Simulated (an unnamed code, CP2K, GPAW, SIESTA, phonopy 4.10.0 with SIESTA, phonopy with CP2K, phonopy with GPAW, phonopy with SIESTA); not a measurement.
Below: the phonon branches of CdS (Hawleyite), space group F-43m.

Method: DFT PBE, numerical atomic orbitals (SZ), PseudoDojo norm-conserving pseudopotentials converted to PSML (phonopy 4.10.0 with SIESTA 5.4.2). Run with SZ basis, cutoff 500 Ry, orbital energy shift 0.01 Ry, smearing width 0.01 eV, 4×4×4 k-mesh, 2×2×2 supercell, displacement 0.01 Å, n displaced cells 2.

Phonopy, no LO-TO term. Phonon branches along the path, in cm⁻¹:

```csv
point,branch 1,branch 2,branch 3,branch 4,branch 5,branch 6
Γ,0,0,0,236,236,236
halfway,53,53,120,262,268,268
X,64,64,165,285,297,297
halfway,62,79,161,285,294,300
U,55,102,152,285,286,306
jump to K,55,102,152,285,286,306
halfway,18,75,124,251,269,283
Γ,0,0,0,236,236,236
halfway,27,27,120,250,250,278
L,37,37,166,262,262,317
halfway,50,90,153,273,276,311
W,72,105,145,283,298,299
halfway,68,84,158,284,297,298
X,64,64,165,285,297,297
```

The phonon branches as a text plot (rows in cm⁻¹):

```
    310 |                *****                 **********
    297 |          ******     **              *          ********
    283 |        ************** *           **         **********
    270 |      ***          ** ***         *       ****
    257 |    ***              ******      *  ******
    243 | ****                   ****** *****
    230 |*                             *
    217 |
    203 |
    190 |
    176 |
    163 |          ******                       *****         ***
    150 |        **      ****                 **     *********
    136 |       *            ***             *
    123 |      *                *           *
    110 |     *           ****   *         *            ****
     96 |                *    *   *                   **    *
     83 |    *          *      *          *          *       **
     70 |   *      *****        *  *     *              *********
     56 |      ****    *****     *  *               * **
     43 |  * **             **    **    *        *****
     29 |   *                 **    ***    ******
     16 | **                    **   ** ***
      3 |*                        ******
         Γ           X  U|K            Γ         L        W     X
```

**Question.** What does this show?

The highest branch reaches 317 cm⁻¹ on this path, at L. The lowest value on the path is -4 cm⁻¹ between K and Γ (imaginary, drawn negative). With 2 atoms in the cell there are 6 branches, three of them acoustic and zero at Γ. The masses differ by a factor of 3.5 (Cd against S): the 3 top branches, three for each S, split off, and on this path no mode lies between 166 and 236 cm⁻¹.

Run time: 15 s on 4 threads of Arm Neoverse V1, shared host (SIESTA, forces on displaced supercells, PBE, CdS, 2 atoms in the unit cell, k-mesh 4×4×4, basis SZ, supercell 2×2×2).

[Host names and launcher messages were left out of these logs when they were recorded.]

[Logs are printed without paths, hosts, clocks, repeated set-up lines and the standing remarks that a program may print on its own settings, such as how far it seeks lower states.]

[Hosts, paths, dates, database ids (printed as entryN), source tags and the programs' standing remarks are cut or masked in the printed files.]
